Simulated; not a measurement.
# The substitutional impurity La_B in BP (F-43m) at charge 0

How does the lattice of BP (F-43m) respond to La_B at charge 0, and which states lie at the filling edge? The model is a cell of 54 host atoms with 1 B taken out and 1 La put in.

Method: plane-wave PAW DFT, r2SCAN; relaxation and single points of a defect supercell.

## 1. The starting structure

The cell holds 54 atoms: 26 B, 27 P and 1 La. Its edges and angles: a = 9.623 Å, b = 9.623 Å, c = 9.623 Å, α = 60.0°, β = 60.0°, γ = 60.0°. It derives from BP (space group F-43m). Nearest the centre at fractional (0.667, 0.333, 0.667): La47 at 0.00 Å, P22 at 1.96 Å, P40 at 1.96 Å, P24 at 1.96 Å, P28 at 1.96 Å, B41 at 3.21 Å, B35 at 3.21 Å, B29 at 3.21 Å.

Structure file:

```xyz
54
Lattice="0.0000 6.8046 6.8046 6.8046 0.0000 6.8046 6.8046 6.8046 0.0000" Properties=species:S:1:pos:R:3 pbc="T T T"
B     0.0000    0.0000    0.0000
P     3.4023    3.4023    3.4023
B     2.2682    2.2682    0.0000
P     5.6705    5.6705    3.4023
B     4.5364    4.5364    0.0000
P     7.9386    7.9386    3.4023
B     2.2682    0.0000    2.2682
P     5.6705    3.4023    5.6705
B     4.5364    2.2682    2.2682
P     7.9386    5.6705    5.6705
B     6.8046    4.5364    2.2682
P    10.2068    7.9386    5.6705
B     4.5364    0.0000    4.5364
P     7.9386    3.4023    7.9386
B     6.8046    2.2682    4.5364
P    10.2068    5.6705    7.9386
B     9.0727    4.5364    4.5364
P    12.4750    7.9386    7.9386
B     0.0000    2.2682    2.2682
P     3.4023    5.6705    5.6705
B     2.2682    4.5364    2.2682
P     5.6705    7.9386    5.6705
B     4.5364    6.8046    2.2682
P     7.9386   10.2068    5.6705
B     2.2682    2.2682    4.5364
P     5.6705    5.6705    7.9386
B     4.5364    4.5364    4.5364
P     7.9386    7.9386    7.9386
B     6.8046    6.8046    4.5364
P    10.2068   10.2068    7.9386
B     4.5364    2.2682    6.8046
P     7.9386    5.6705   10.2068
B     6.8046    4.5364    6.8046
P    10.2068    7.9386   10.2068
B     9.0727    6.8046    6.8046
P    12.4750   10.2068   10.2068
B     0.0000    4.5364    4.5364
P     3.4023    7.9386    7.9386
B     2.2682    6.8046    4.5364
P     5.6705   10.2068    7.9386
B     4.5364    9.0727    4.5364
P     7.9386   12.4750    7.9386
B     2.2682    4.5364    6.8046
P     5.6705    7.9386   10.2068
B     4.5364    6.8046    6.8046
P     7.9386   10.2068   10.2068
La    6.8046    9.0727    6.8046
P    10.2068   12.4750   10.2068
B     4.5364    4.5364    9.0727
P     7.9386    7.9386   12.4750
B     6.8046    6.8046    9.0727
P    10.2068   10.2068   12.4750
B     9.0727    9.0727    9.0727
P    12.4750   12.4750   12.4750
```

Known beforehand: the electronic dielectric constant, 9.31, and the static one, 9.42, computed on the host (DFPT, PBEsol, on the r2SCAN cell), and a cell off the functional's own equilibrium shifts the ionic part.

The cell's shortest repeat is 9.6 Å.

The run is spin-polarised, with the moment locked to 2 μB.

## 2. Geometry, r2SCAN

Each atom starts 0.05 Å or so off its site in a random direction: a symmetric start keeps its symmetry, and would miss off-centre moves and Jahn–Teller distortions. Forces are taken on a 2×2×2 shifted mesh. The moment is locked at 2 μB to get this spin state; other moments, where tried, are runs of their own.

q0_M2.relax/input.yaml

```yaml
crystal:
  lattice:
    - [0.0, 2.26818541, 2.26818541]
    - [2.26818541, 0.0, 2.26818541]
    - [2.26818541, 2.26818541, 0.0]
  atoms:
    - { symbol: B, position: [0.0, 0.0, 0.0] }
    - { symbol: P, position: [0.75, 0.75, 0.75] }
  supercell: [3, 3, 3]
  defects: [{ substitution: { at: 46, symbol: La } }]
basis:
  ecutwfc: 500
  xc_grid: 2
hamiltonian:
  xc: r2scan
  pseudopotentials: { kind: paw, paw: { folder: soft_1 } }
kpoints:
  mp_grid: { grid: [2, 2, 2], shift: [0.5, 0.5, 0.5] }
magnetization:
  spin_polarized: true
  initial_magnetization: 2
  spin_locking: { lock_magnetization: hard }
scf:
  occupations: { method: fixed }
  max_iter: 60
output:
  forces: true
  charged_corrections: { epsilon: 9.31, static_epsilon: 9.42 }
relax:
  f_tol: 0.02
  max_steps: 80
  random_displacement: { amplitude: 0.05, seed: 5022 }
checkpoint:
  write: "../q0_M2.relax.run"
  compress: false
  write_wavefunctions: true
  write_every: 100000
```

Started as:

```console
dft run input.yaml --threads 4 --pin off --max-ram 7536MiB --backend cpu --events-out ev --progress --plain --runs-dir out
```

Numbers of over 12 decimals in the logs are rounded to 6 here.

Output:

```text
[... repeated set-up lines and file paths are left out, and long positions are rounded to six places ...]
Warning: This run holds its total moment fixed (magnetization.spin_locking.lock_magnetization: hard) and mixes its density by anderson or broyden (scf.mixing.algorithm, typed or taken by auto). [...]
Engine: dft, aarch64-unknown-linux-gnu
Pseudopotentials: kind: paw
Pseudopotential: B, paw, valence charge 3, recommended cutoff 500 eV (meta_gga), soft_1/B.paw
Pseudopotential: P, paw, valence charge 5, recommended cutoff 500 eV (meta_gga), soft_1/P.paw
Pseudopotential: La, paw, valence charge 11, recommended cutoff 500 eV (meta_gga), soft_1/La.paw
Functional definition: r2SCAN
  parameter k0 = 0.174
  parameter k1 = 0.065
  parameter a1 = 4.9479
  exchange = r2scan_x(k0 = k0, k1 = k1, a1 = a1)
  correlation = r2scan_c
Crystal: 54 atoms, lattice volume = 630.129 Å³
Basis set: ecut = 500 eV, 16049 PW (Γ), exchange–correlation on 144×144×144 points (8 copies of the dense FFT grid, shifted against one another)
Bands: 167, of which v1, the nominal top of the filled ones, is band 112 counted from 1 (111 counted from 0)
Symmetry: 1 space group operations
k-points: 4 of 8 (time reversal used)
Non-local potential: B, projectors of the file, l = 0: 2, l = 1: 2, l = 2: 1
Non-local potential: P, projectors of the file, l = 0: 2, l = 1: 2, l = 2: 1
Non-local potential: La, projectors of the file, l = 0: 3, l = 1: 2, l = 2: 2, l = 3: 3
PAW form: soft (Blöchl's): semilocal exchange-correlation on the pseudo side does not see the compensation charge
PAW frozen core: B, regenerated for the run's functional (the file was generated under x = pbe(κ = 0.804, μ = 0.219515), c = pbe(β = 0.066725))
PAW frozen core: P, regenerated for the run's functional (the file was generated under x = pbe(κ = 0.804, μ = 0.219515), c = pbe(β = 0.066725))
PAW frozen core: La, regenerated for the run's functional (the file was generated under x = pbe(κ = 0.804, μ = 0.219515), c = pbe(β = 0.066725))
PAW one-centre angular grid: B, 302 points (default); XC on 223 of its mesh's 2233 points in the sphere
PAW one-centre angular grid: P, 302 points (default); XC on 160 Gauss nodes
PAW one-centre angular grid: La, 974 points (default); XC on 160 Gauss nodes
Initial density: superposition of atomic densities (chi_scale 0.1, normalization cell, long waves kept (reshape's long-wave potential 0.09 eV rms))
Starting moments: Σ|m| = 2 μB on 54 of 54 sites
Initial wavefunctions: pseudopotential atomic-orbital guess
Functional: x = r2scan, c = r2scan; τ floored in thin density (d = 2e-4 eV/Å³)
SCF iter   1: F=—  HF=-30868.625406 eV  |F-HF|=—  |Δ(HF+E_count)|=         —  Δρ=1.33e-1 (↑1.33e-1 ↓1.21e-1)  dr2=1.10e3  dr2_τ=3.42e0  dr2_m=2.26e-1  M=2.000 μB ∫|m|=2.000 μB  β_m=1.20  ethr=3.10e-3  ⟨swp⟩=5.0  Hψ=5484  notcnv=0  defer=396
preconditioner: auto → Resta (q_TF=auto, 2.296 Å⁻¹)  ε∞=5.1  [insulator: Δε(μ)=0.008 eV  Ē_g=10.724 eV  n_scr=136 (ndim 8)  ℏωp=21.7 eV  f_vac=0.000  ε∞_Penn≈5.1]
spin=Collinear: Resta preconditioning applied to the charge; magnetization (m = ρ↑ − ρ↓) channel mixes plain (no charge-response kernel on spin).
SCF iter   2: F=—  HF=-30864.390843 eV  |F-HF|=—  |Δ(HF+E_count)|=    4.23e0  Δρ=5.94e-2 (↑5.94e-2 ↓4.96e-2)  dr2=1.58e2  dr2_τ=4.15e0  dr2_m=2.89e-1  M=2.000 μB ∫|m|=2.001 μB  β_m=1.20  ethr=3.10e-3  ⟨swp⟩=7.2  Hψ=4006  notcnv=0  defer=409  κ⁻¹=1.0e0(r=1)
SCF iter   3: F=—  HF=-30847.553642 eV  |F-HF|=—  |Δ(HF+E_count)|=    1.68e1  Δρ=4.08e-2 (↑4.08e-2 ↓3.96e-2)  dr2=5.15e1  dr2_τ=1.07e-1  dr2_m=3.03e-2  M=2.000 μB ∫|m|=2.010 μB  β_m=1.20  ethr=3.10e-3  ⟨swp⟩=5.5  Hψ=2705  notcnv=0  defer=405  κ⁻¹=3.4e-3(r=2)
SCF iter   4: F=—  HF=-30839.885676 eV  |F-HF|=—  |Δ(HF+E_count)|=    7.67e0  Δρ=3.07e-2 (↑3.07e-2 ↓2.96e-2)  dr2=2.45e1  dr2_τ=5.04e-2  dr2_m=6.64e-3  M=2.000 μB ∫|m|=2.041 μB  β_m=1.20  ethr=3.10e-3  ⟨swp⟩=2.9  Hψ=2351  notcnv=0  defer=414  κ⁻¹=5.8e-4(r=3)
SCF iter   5: F=—  HF=-30833.154825 eV  |F-HF|=—  |Δ(HF+E_count)|=    6.73e0  Δρ=8.49e-3 (↑8.49e-3 ↓6.83e-3)  dr2=3.30e0  dr2_τ=2.51e-2  dr2_m=2.91e-2  M=2.000 μB ∫|m|=2.180 μB  β_m=1.20  ethr=3.10e-3  ⟨swp⟩=6.8  Hψ=3648  notcnv=0  defer=422  κ⁻¹=5.7e-5(r=4)
SCF iter   6: F=—  HF=-30832.744472 eV  |F-HF|=—  |Δ(HF+E_count)|=   4.10e-1  Δρ=4.41e-3 (↑3.77e-3 ↓4.41e-3)  dr2=7.98e-1  dr2_τ=3.80e-3  dr2_m=4.86e-3  M=2.000 μB ∫|m|=2.094 μB  β_m=1.20  ethr=1.48e-3  ⟨swp⟩=3.0  Hψ=1500  notcnv=0  defer=424  κ⁻¹=5.4e-5(r=5)
SCF iter   7: F=—  HF=-30832.672490 eV  |F-HF|=—  |Δ(HF+E_count)|=   7.20e-2  Δρ=1.52e-3 (↑1.52e-3 ↓1.50e-3)  dr2=6.32e-2  dr2_τ=4.03e-4  dr2_m=4.76e-4  M=2.000 μB ∫|m|=2.066 μB  β_m=1.20  ethr=3.56e-4  ⟨swp⟩=4.1  Hψ=1985  notcnv=0  defer=422  κ⁻¹=1.7e-5(r=6)
SCF iter   8: F=—  HF=-30832.679055 eV  |F-HF|=—  |Δ(HF+E_count)|=   6.57e-3  Δρ=9.23e-4 (↑9.23e-4 ↓9.04e-4)  dr2=2.22e-2  dr2_τ=1.22e-4  dr2_m=5.85e-5  M=2.000 μB ∫|m|=2.067 μB  β_m=1.20  ethr=2.82e-5  ⟨swp⟩=3.5  Hψ=2132  notcnv=0  defer=424  κ⁻¹=4.3e-6(r=7)
SCF iter   9: F=—  HF=-30832.684162 eV  |F-HF|=—  |Δ(HF+E_count)|=   5.11e-3  Δρ=5.20e-4 (↑5.20e-4 ↓3.85e-4)  dr2=6.18e-3  dr2_τ=4.03e-5  dr2_m=1.12e-4  M=2.000 μB ∫|m|=2.070 μB  β_m=1.20  ethr=9.92e-6  ⟨swp⟩=3.4  Hψ=1879  notcnv=0  defer=424  κ⁻¹=5.0e-7(r=8)
SCF iter  10: F=—  HF=-30832.683776 eV  |F-HF|=—  |Δ(HF+E_count)|=   3.87e-4  Δρ=2.40e-4 (↑2.12e-4 ↓2.40e-4)  dr2=1.06e-3  dr2_τ=1.08e-5  dr2_m=1.12e-5  M=2.000 μB ∫|m|=2.067 μB  β_m=1.20  ethr=2.76e-6  ⟨swp⟩=2.4  Hψ=2103  notcnv=0  defer=424  κ⁻¹=3.9e-6(r=8)
SCF iter  11: F=—  HF=-30832.683817 eV  |F-HF|=—  |Δ(HF+E_count)|=   4.14e-5  Δρ=8.10e-5 (↑8.10e-5 ↓7.88e-5)  dr2=9.80e-5  dr2_τ=1.33e-6  dr2_m=3.41e-6  M=2.000 μB ∫|m|=2.066 μB  β_m=1.20  ethr=4.74e-7  ⟨swp⟩=2.9  Hψ=1878  notcnv=0  defer=424  κ⁻¹=9.5e-7(r=8)
SCF iter  12: F=—  HF=-30832.683861 eV  |F-HF|=—  |Δ(HF+E_count)|=   4.34e-5  Δρ=4.09e-5 (↑3.76e-5 ↓4.09e-5)  dr2=2.55e-5  dr2_τ=2.38e-7  dr2_m=7.79e-7  M=2.000 μB ∫|m|=2.067 μB  β_m=1.20  ethr=4.38e-8  ⟨swp⟩=2.9  Hψ=1862  notcnv=0  defer=424  κ⁻¹=3.4e-7(r=8)
SCF iter  13: F=—  HF=-30832.683875 eV  |F-HF|=—  |Δ(HF+E_count)|=   1.41e-5  Δρ=2.34e-5 (↑2.34e-5 ↓1.97e-5)  dr2=7.77e-6  dr2_τ=6.18e-8  dr2_m=3.77e-7  M=2.000 μB ∫|m|=2.067 μB  β_m=1.20  ethr=4.46e-9  ⟨swp⟩=5.1  Hψ=4105  notcnv=0  κ⁻¹=1.6e-6(r=8)
SCF iter  14: F=—  HF=-30832.683878 eV  |F-HF|=—  |Δ(HF+E_count)|=   3.11e-6  Δρ=1.54e-5 (↑1.54e-5 ↓1.27e-5)  dr2=3.70e-6  dr2_τ=2.23e-8  dr2_m=8.14e-8  M=2.000 μB ∫|m|=2.067 μB  β_m=1.20  ethr=3.47e-9  ⟨swp⟩=4.8  Hψ=4074  notcnv=0  κ⁻¹=1.2e-6(r=8)
[...]
SCF iter   4: F=—  HF=-30850.860342 eV  |F-HF|=—  |Δ(HF+E_count)|=   2.01e-4  Δρ=2.08e-4 (↑1.98e-4 ↓2.08e-4)  dr2=7.28e-4  dr2_τ=2.38e-6  dr2_m=2.62e-6  M=2.000 μB ∫|m|=2.063 μB  β_m=1.20  ethr=6.70e-7  ⟨swp⟩=2.0  Hψ=1836  notcnv=0  defer=424  κ⁻¹=5.0e-3(r=3)
SCF iter   5: F=—  HF=-30850.860390 eV  |F-HF|=—  |Δ(HF+E_count)|=   4.78e-5  Δρ=5.56e-5 (↑5.56e-5 ↓4.92e-5)  dr2=3.74e-5  dr2_τ=3.33e-7  dr2_m=4.49e-6  M=2.000 μB ∫|m|=2.063 μB  β_m=1.20  ethr=3.25e-7  ⟨swp⟩=2.5  Hψ=1858  notcnv=0  defer=424  κ⁻¹=5.2e-4(r=4)
SCF iter   6: F=—  HF=-30850.860208 eV  |F-HF|=—  |Δ(HF+E_count)|=   1.81e-4  Δρ=2.95e-5 (↑2.73e-5 ↓2.95e-5)  dr2=1.86e-5  dr2_τ=8.70e-8  dr2_m=4.62e-7  M=2.000 μB ∫|m|=2.063 μB  β_m=1.20  ethr=1.67e-8  ⟨swp⟩=3.0  Hψ=2207  notcnv=0  defer=424  κ⁻¹=2.2e-4(r=5)
SCF iter   7: F=—  HF=-30850.860213 eV  |F-HF|=—  |Δ(HF+E_count)|=   4.57e-6  Δρ=1.56e-5 (↑1.56e-5 ↓1.54e-5)  dr2=5.14e-6  dr2_τ=2.42e-8  dr2_m=7.65e-8  M=2.000 μB ∫|m|=2.063 μB  β_m=1.20  ethr=8.29e-9  ⟨swp⟩=2.6  Hψ=1866  notcnv=0  defer=424  κ⁻¹=6.8e-5(r=6)
SCF iter   8: F=—  HF=-30850.860214 eV  |F-HF|=—  |Δ(HF+E_count)|=   1.52e-6  Δρ=5.48e-6 (↑5.19e-6 ↓5.48e-6)  dr2=6.30e-7  dr2_τ=4.73e-9  dr2_m=3.59e-8  M=2.000 μB ∫|m|=2.063 μB  β_m=1.20  ethr=2.29e-9  ⟨swp⟩=2.5  Hψ=1851  notcnv=0  defer=424  κ⁻¹=1.0e-5(r=7)
SCF iter   9: F=—  HF=-30850.860214 eV  |F-HF|=—  |Δ(HF+E_count)|=   2.17e-7  Δρ=3.01e-6 (↑3.01e-6 ↓2.86e-6)  dr2=1.65e-7  dr2_τ=1.23e-9  dr2_m=2.52e-9  M=2.000 μB ∫|m|=2.063 μB  β_m=1.20  ethr=2.81e-10  ⟨swp⟩=3.0  Hψ=1891  notcnv=0  defer=424  κ⁻¹=2.3e-6(r=8)
SCF iter  10: F=—  HF=-30850.860214 eV  |F-HF|=—  |Δ(HF+E_count)|=   6.86e-8  Δρ=1.52e-6 (↑1.47e-6 ↓1.52e-6)  dr2=3.54e-8  dr2_τ=3.08e-10  dr2_m=1.09e-9  M=2.000 μB ∫|m|=2.063 μB  β_m=1.20  ethr=4.46e-11  ⟨swp⟩=5.0  Hψ=4101  notcnv=0  κ⁻¹=1.2e-6(r=8)
SCF iter  11: F=—  HF=-30850.860214 eV  |F-HF|=—  |Δ(HF+E_count)|=   1.72e-8  Δρ=6.14e-7 (↑6.14e-7 ↓5.65e-7)  dr2=5.48e-9  dr2_τ=4.17e-11  dr2_m=3.40e-10  M=2.000 μB ∫|m|=2.063 μB  β_m=1.20  ethr=1.58e-11  ⟨swp⟩=4.0  Hψ=3202  notcnv=0  κ⁻¹=1.1e-5(r=8)
SCF iter  12: F=-30850.860214 eV  HF=-30850.860214 eV  |F-HF|=1.20e-10  |Δ(HF+E_count)|=   1.44e-9  Δρ=3.07e-7 (↑2.96e-7 ↓3.07e-7)  dr2=1.76e-9  dr2_τ=8.45e-12  dr2_m=3.25e-11  M=2.000 μB ∫|m|=2.063 μB  ethr=2.45e-12  ⟨swp⟩=3.1  Hψ=3155  notcnv=0
SCF 15 converged in 12 iterations: F = -30850.860214 eV  dr2 = 1.76e-9
relax step  15: F+E_penalty+E_count = -30850.86021449 eV  Δ(F+E_penalty+E_count) = -6.006e-4 eV  max|allowed force component| = 1.272e-2 eV/Å  Δτ_max = 0.0161 Å  (12 SCF iters, accepted)
NSCF: frozen V_eff on 4 k-points
the band table was solved once a step of the walk had ended and its energy, with any forces and stress, was formed, with the checks that follow a solve (7955 applications of the Hamiltonian). They found nothing against the state; [...]
iter 1 solved again at ethr=1.00e-12 eV; its pass at ethr=3.10e-3 eV (dr2=1.76e-9 eV) is discarded
SCF iter   1: F=—  HF=-30850.860214 eV  |F-HF|=—  |Δ(HF+E_count)|=         —  Δρ=3.07e-7 (↑2.97e-7 ↓3.07e-7)  dr2=1.76e-9  dr2_τ=8.46e-12  dr2_m=3.28e-11  M=2.000 μB ∫|m|=2.063 μB  β_m=1.20  ethr=1.00e-12  ⟨swp⟩=2.4  Hψ=4571  notcnv=0
SCF iter   2: F=-30850.860214 eV  HF=-30850.860214 eV  |F-HF|=3.20e-10  |Δ(HF+E_count)|=  5.09e-11  Δρ=2.21e-7 (↑2.21e-7 ↓2.20e-7)  dr2=9.66e-10  dr2_τ=4.26e-12  dr2_m=2.15e-12  M=2.000 μB ∫|m|=2.063 μB  ethr=1.00e-12  ⟨swp⟩=2.0  Hψ=2264  notcnv=0
SCF 16 converged in 2 iterations: F = -30850.860214 eV  dr2 = 9.66e-10
NSCF: frozen V_eff on 4 k-points
the band table was solved once a step of the walk had ended and its energy, with any forces and stress, was formed, with the checks that follow a solve (4968 applications of the Hamiltonian). They found nothing against the state; [...]
SCF converged after 2 iterations
Stability not checked: this state was not tested for a lower state beside it, because the mixer in use, unlike msr1, does not test its closes by its own steps (another_mixer; see scf.mixing.algorithm and scf.lower_state_search)
Magnetization: 2.0000 μB (113.0000 up, 111.0000 down)
Absolute magnetization: 2.0662 μB (∫|ρ↑−ρ↓|, with the PAW one-centre terms)
Spin contamination: 0.0090 ħ² per cell (⟨S²⟩ above its minimum at these occupations)
Per-site moments (μB) at R_I (Å): [(0.00496186, 0.808517), (0.010526, 0.789469), (0.00523126, 0.807824), [... 51 left out ...]
Free energy (F): -30850.860214 eV
Harris-Foulkes:  -30850.860214 eV  (|F-HF|=3.20e-10)
Internal energy: -30850.860214 eV  (E = F + TS)
E sigma→0 (E₀):  -30850.860214 eV
Fermi energy:    10.921105 (↑ 11.569652, ↓ 9.971804) eV
--- Per-component energies (eV) ---
  E_band       = 572.648765
  E_kinetic    = 3440.017343
  E_local      = -1856.542472  (includes V_loc(G=0)·N_el)
  E_nonlocal   = 1132.177821
  E_hartree    = 572.259905
  E_xc         = -2858.608796
  E_vxc        = -3080.920828  (∫ρ·V_xc dr)
  E_paw        = -22792.839910  (= ΣΔE_a)
  E_vpaw       = -347.480771  (= ΣTr[D̂ρ^β])
  E_aug_tail   = 0.000007  (compensation charges beyond the density's cutoff)
  E_vtau       = 140.877891  (kinetic-family band-sum trace: ∫τ·v_τ [+ j·A + Jᵃ·Aᵃ] dr)
  E_ewald      = -8484.460097
  E_core_change = -2.864015  (= ΣΔE_core)
  E_smearing   = -0.000000  (= −TS)
  E_closure    = 0.000000  (closes the sum)
  Σ components = -30850.860214   (vs F -30850.860214, Δ=0.00e0)
--- Forces (eV/Å), atoms counted from 1 ---
  atom   1  B      0.00159687     0.00143421    -0.00157671
  atom   2  P      0.00819838     0.00530534    -0.00121186
  [... 19 atoms left out ...]
  atom  22  P     -0.00592053    -0.00860121    -0.00462727
  [... 1 atom left out ...]
  atom  24  P     -0.00229305    -0.00106626     0.00073453
  atom  25  B      0.00326382     0.00360974    -0.01125106
  [... 2 atoms left out ...]
  atom  28  P     -0.00438002     0.00008745    -0.00769284
  atom  29  B     -0.00012315    -0.00195822    -0.00270852
  [... 5 atoms left out ...]
  atom  35  B     -0.00045279     0.00009476    -0.00150782
  [... 4 atoms left out ...]
  atom  40  P     -0.01064505     0.01007177     0.01227400
  atom  41  B      0.00052052     0.00076113    -0.00039363
  [... 3 atoms left out ...]
  atom  45  B     -0.00250245    -0.00286046     0.00235195
  [... 1 atom left out ...]
  atom  47  La     0.01265379    -0.00423489     0.00357100
  [... 7 atoms left out ...]
  max |Σ_I F_I| component: 5.34e-3 eV/Å
--- Band table (eV; the first three rows and the last of 8) ---
  k-point 0 ↑: bands = ["-22.5087", "-7.5872", "-6.9428", "-6.6208", [... 159 left out ...] "15.5016", "15.5411", "15.6018", "15.7228"]
  k-point 1 ↑: bands = ["-22.5087", "-7.5883", "-6.9652", "-6.6359", [... 159 left out ...] "15.6253", "15.7504", "15.8423", "15.9069"]
  [... further k-points left out ...]
--- Relaxed structure (15 steps of the walk, 14 accepted, 0 SCFs on fresh bases) ---
  F+E_penalty+E_count = -30850.86021449 eV   max|allowed force component| = 1.272e-2 eV/Å
  atoms:
    - { symbol: B, position: [0.001684, 0.001770, -0.000723] }
    - { symbol: P, position: [0.245507, 0.251226, 0.252977] }
    [... 19 atoms left out ...]
    - { symbol: P, position: [0.551446, 0.217405, 0.532203] }
    [... 1 atom left out ...]
    - { symbol: P, position: [0.554531, 0.220514, 1.025426] }
    - { symbol: B, position: [0.327239, 0.336121, 0.006542] }
    [... 2 atoms left out ...]
    - { symbol: P, position: [0.584364, 0.603679, 0.573614] }
    - { symbol: B, position: [0.325583, 0.335506, 0.664093] }
    [... 5 atoms left out ...]
    - { symbol: B, position: [0.337200, 0.668158, 0.664333] }
    [... 4 atoms left out ...]
    - { symbol: P, position: [0.938623, 0.250827, 0.572884] }
    - { symbol: B, position: [0.669279, -0.008826, 0.664117] }
    [... 3 atoms left out ...]
    - { symbol: B, position: [0.675768, 0.341668, 0.321381] }
    [... 1 atom left out ...]
    - { symbol: La, position: [0.612513, 0.275768, 0.718435] }
    [... 7 atoms left out ...]
```

Wall time 30 min (4 threads of Arm Neoverse N1, shared host); peak memory 3.7 GiB; 1.9 h of CPU time.

Step by step:

| step | energy less that of the first step (eV) | largest force component (eV/Å) |
| --- | --- | --- |
| 1 | 0.0000 | 10.9727 |
| 2 | -10.2839 | 5.7259 |
| 3 | -15.5029 | 2.6368 |
| 4 | -17.2203 | 0.9119 |
| 5 | -17.6491 | 0.5457 |
| 6 | -17.8615 | 0.3409 |
| 7 | -17.9851 | 0.3455 |
| 8 | -18.0518 | 0.3200 |
| 9 | -18.0868 | 0.3534 |
| 10 | -18.1307 | 0.3857 |
| 11 | -18.1621 | 0.3054 |
| 12 | -18.1727 | 0.0855 |
| 13 | -18.1757 | 0.0398 |
| 14 | -18.1641 | 0.3443 |
| 15 | -18.1763 | 0.0127 |

Relaxation step 14 was tried and not accepted.

The atoms that moved most (Å, from the sites as typed, ahead of the random displacement, the mean shift of all atoms taken out):

| atom | dx | dy | dz | length |
| --- | --- | --- | --- | --- |
| P22 | -0.569 | -0.569 | -0.431 | 0.912 |
| P24 | 0.540 | 0.540 | -0.389 | 0.857 |
| La47 | -0.039 | -0.020 | -0.752 | 0.754 |
| P40 | -0.065 | 0.075 | 0.163 | 0.190 |
| P28 | 0.073 | -0.063 | 0.153 | 0.181 |
| B43 | 0.040 | 0.040 | 0.123 | 0.135 |
| B45 | -0.024 | -0.023 | 0.126 | 0.131 |
| B41 | -0.077 | -0.003 | -0.034 | 0.084 |

The largest force component ends at 0.0127 eV/Å, within the tolerance of 0.02 eV/Å. The energy fell by 18.18 eV, counted from the randomly displaced start.

Neighbours of La47 at the end:

| atom | distance (Å) |
| --- | --- |
| P22 | 2.502 |
| P24 | 2.530 |
| P40 | 2.656 |
| P28 | 2.664 |
| B41 | 2.779 |
| B29 | 2.790 |
| B37 | 2.812 |
| B25 | 2.822 |

Among the atoms that came to bonding distance: P24–P20 2.49 Å (from 3.21); P22–P20 2.42 Å (from 3.21).

(Continued in part 2 of 2.)

[Logs are printed without paths, hosts, clocks, repeated set-up lines and the standing remarks that a program may print on its own settings, such as how far it seeks lower states.]

[Hosts, paths, dates, database ids (printed as entryN), source tags and the programs' standing remarks are cut or masked in the printed files.]

[A defect's name tells the site on which it was built; relaxed atoms can leave that site.]

[For some hosts the program warned that the k-mesh of the response run may be too coarse for force constants and the static dielectric constant; such warnings are not shown here.]
